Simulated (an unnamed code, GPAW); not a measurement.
# VO2 (model structure): what the settings do to the optical spectrum, part 2 of 2

How far do the settings move the optical read-outs of VO2 (model structure)? The cell was made here by substitution or stacking, whether or not such a phase is known. The cell is first relaxed with the unnamed code.

GPAW 26.7.0; DFT, PBE, plane-wave PAW (GPAW data sets), scalar-relativistic, RPA, optical limit.

So far. Step 3 (Ground state): There are states at the Fermi level within the smearing, so the occupations stay smeared and the carriers get a Drude term.

## 7. Broadening, 0.02 eV

Only the lines' width or shape changes, not the transitions.

Input file df.py:

```python
from gpaw.response.df import DielectricFunction

df = DielectricFunction('full.gpw', frequencies={'type': 'nonlinear', 'domega0': 0.03, 'omega2': 8},
                        ecut=50,
                        eta=0.02,
                        nbands=42,
                        truncation='2D',
                        rate=0.2,
                        txt='df.txt')
for direction in ['x']:
    df.get_polarizability(xc='RPA', direction=direction, filename=f'df_{direction}.csv')
```

On the command line:

```sh
OMP_NUM_THREADS=1 python df.py
```

Numbers of over 12 decimals in the logs are rounded to 6 here.

Output:

```text
Using integrator: PointIntegrator
NonLinearFrequencyDescriptor(from 0.000 to 94.979 eV, 536 points)
Nonperiodic BCs:  [False False  True]
Using integrator: PointIntegrator
NonLinearFrequencyDescriptor(from 0.000 to 94.979 eV, 536 points)
Nonperiodic BCs:  [False False  True]
Using integrator: PointIntegrator

Calculating chi0 body with:
    Ground state adapter containing:
    Number of spins: 2
    Number of kpoints: 900
    Number of irreducible kpoints: 91
    Number of completely occupied states: 12
    Number of partially occupied states: 15

[...]
Integral kind: spectral function wings

Calculating drude chi0 with:
    Number of frequency points:536
    Plasma frequency decay rate: 0.2 eV

    Ground state adapter containing:
    Number of spins: 2
    Number of kpoints: 900
    Number of irreducible kpoints: 91
    Number of completely occupied states: 12
    Number of partially occupied states: 15

Symmetries of q_c:
    Direct symmetries (Uq -> q): 6
    Indirect symmetries (TUq -> q): 6
In total 12 allowed symmetries.

91 groups of equivalent kpoints. 89.888889% reduction.

Integral kind: intraband
Plasma frequency:
[[0.9 -0.j 0.  -0.j 0.  +0.j]
 [0.  -0.j 0.9 -0.j 0.  +0.j]
 [0.  -0.j 0.  +0.j 0.05+0.j]]
```

The sum runs over mesh points 0.08 Å⁻¹ apart with no interpolation, so peaks are partly noise of the mesh, and the Drude plasma energy, a sum over the Fermi surface, isn't converged.

The absorbance of the free sheet has structure finer than the step of the table below, so its rows give means over 0.5 eV, whole bins alone (the curve runs from 0.619 to 19.7 eV). Peaks (eV: height): base run 0.88: 3.15, 6.55: 12.4, 19.33: 7.06; broadening, 0.02 eV 3.59: 7.16, 4.65: 7.58, 5.22: 9.71, 5.71: 12.7, 6.60: 14.0, 7.10: 11.8, 19.33: 7.74.

The runs together. Absorbance of the free sheet against photon energy; means over each step:

```
photon energy (eV)  base run (%)  broadening, 0.02 eV (%)
               1.0          2.33                     2.40
               1.5         0.729                    0.505
               2.0         0.345                    0.158
               2.5         0.660                    0.470
               3.0          2.20                     2.24
               3.5          4.28                     4.51
               4.0          5.36                     5.55
               4.5          5.57                     5.54
               5.0          6.52                     6.39
               5.5          8.98                     9.30
               6.0          10.4                     10.6
               6.5          12.0                     12.7
               7.0          10.6                     11.0
               7.5          7.83                     7.68
               8.0          5.40                     5.22
               8.5          4.09                     3.87
               9.0          4.01                     3.89
               9.5          4.18                     4.44
              10.0          2.02                     1.64
              10.5          1.58                     1.42
              11.0          1.29                     1.13
              11.5          1.30                     1.14
              12.0          1.50                     1.39
              12.5          1.78                     1.74
              13.0          1.88                     1.81
              13.5          1.98                     1.93
              14.0          2.25                     2.15
              14.5          2.82                     2.81
              15.0          3.48                     3.46
              15.5          4.19                     4.33
              16.0          4.17                     4.17
              16.5          4.22                     4.18
              17.0          4.43                     4.42
              17.5          4.89                     4.98
              18.0          5.01                     4.97
              18.5          5.46                     5.49
              19.0          6.13                     6.18
```

## 8. Carrier damping, 0.4 eV

The carriers' scattering rate is a typed number in the Drude term.

Edit df.py of step 7 so:

```diff
@@ -4,6 +4,6 @@
                         ecut=50,
-                        eta=0.02,
+                        eta=0.1,
                         nbands=42,
                         truncation='2D',
-                        rate=0.2,
+                        rate=0.4,
                         txt='df.txt')
```

On the command line:

```sh
OMP_NUM_THREADS=1 python df.py
```

Output:

```text
Using integrator: PointIntegrator
NonLinearFrequencyDescriptor(from 0.000 to 94.979 eV, 536 points)
Nonperiodic BCs:  [False False  True]
Using integrator: PointIntegrator
NonLinearFrequencyDescriptor(from 0.000 to 94.979 eV, 536 points)
Nonperiodic BCs:  [False False  True]
Using integrator: PointIntegrator

Calculating chi0 body with:
    Ground state adapter containing:
    Number of spins: 2
    Number of kpoints: 900
    Number of irreducible kpoints: 91
    Number of completely occupied states: 12
    Number of partially occupied states: 15

[...]
Integral kind: spectral function wings

Calculating drude chi0 with:
    Number of frequency points:536
    Plasma frequency decay rate: 0.4 eV

    Ground state adapter containing:
    Number of spins: 2
    Number of kpoints: 900
    Number of irreducible kpoints: 91
    Number of completely occupied states: 12
    Number of partially occupied states: 15

Symmetries of q_c:
    Direct symmetries (Uq -> q): 6
    Indirect symmetries (TUq -> q): 6
In total 12 allowed symmetries.

91 groups of equivalent kpoints. 89.888889% reduction.

Integral kind: intraband
Plasma frequency:
[[0.9 -0.j 0.  -0.j 0.  +0.j]
 [0.  -0.j 0.9 -0.j 0.  +0.j]
 [0.  -0.j 0.  +0.j 0.05+0.j]]
```

Read-outs, printed or worked out from the files:

* peak absorbance: 12.41 %

The runs together. The absorbance of the free sheet by photon energy; read off at these points:

```
photon energy (eV)  base run (%)  carrier damping, 0.4 eV (%)
              0.88          3.15                            -
              1.00          2.49                            -
              1.50         0.697                        0.803
              2.00         0.320                        0.387
              2.50         0.553                        0.597
              3.00          2.10                         2.13
              3.50          4.25                         4.27
              4.00          5.57                         5.59
              4.07          5.87                         5.88
              4.50          5.35                         5.37
              5.00          5.96                         5.97
              5.50          8.45                         8.46
              6.00          9.97                         9.98
              6.50          12.3                         12.3
              7.00          10.7                         10.7
              7.50          7.72                         7.73
              8.00          5.40                         5.40
              8.50          4.18                         4.19
              9.00          3.89                         3.89
              9.50          4.47                         4.47
             10.00          1.89                         1.90
             10.50          1.61                         1.61
             11.00          1.30                         1.31
             11.50          1.33                         1.34
             12.00          1.49                         1.49
             12.50          1.86                         1.86
             13.00          1.89                         1.89
             13.50          1.91                         1.91
             14.00          2.22                         2.22
             14.50          2.89                         2.89
             15.00          3.44                         3.45
             15.50          4.23                         4.23
             16.00          4.18                         4.18
             16.50          4.29                         4.30
             17.00          4.55                         4.55
             17.50          5.07                         5.08
             18.00          5.03                         5.03
             18.50          5.57                         5.57
             19.00          6.08                         6.08
             19.33          7.05                         7.05
             19.50          6.61                         6.61
```

The strongest peak stays at 6.56 eV.

## 9. What came out

| Item | Value |
| --- | --- |
| strongest absorbance peak | 6.56 eV |
| peak absorbance | 12.4 % |

In the base run the highest peak of the absorbance, the carriers’ rise at the lowest energies apart, is 12.4 % of normally incident light, at 6.56 eV (E ∥ x, up to 20 eV). The carriers' damping of 0.2 eV is typed, not computed; it shapes the response at the lowest energies. The magnetic state comes from one start and need not be the lowest. The sum runs over mesh points, so small or evenly spaced maxima can still be ripples of the mesh. The curves end at 20 eV, about where the summed bands run out. GPAW gives the polarisability directly, with the Coulomb interaction cut off across the sheet. In this version of GPAW the matrix elements of the optical limit are incomplete, which can lower ε − 1 by up to a tenth where first-row anions or d states rule, and shift it by more in d metals. GPAW's carrier term has the form −ωp²/(ω + i·rate)², which damps like twice the rate and fails at low energy, so the curves leave the lowest energies out.

[Machine, clock and banner lines and Python warnings are left out of the logs.]

[Logs are printed without paths, hosts, clocks, repeated set-up lines and the standing remarks that a program may print on its own settings, such as how far it seeks lower states.]

[Hosts, paths, dates, database ids (printed as entryN), source tags and the programs' standing remarks are cut or masked in the printed files.]
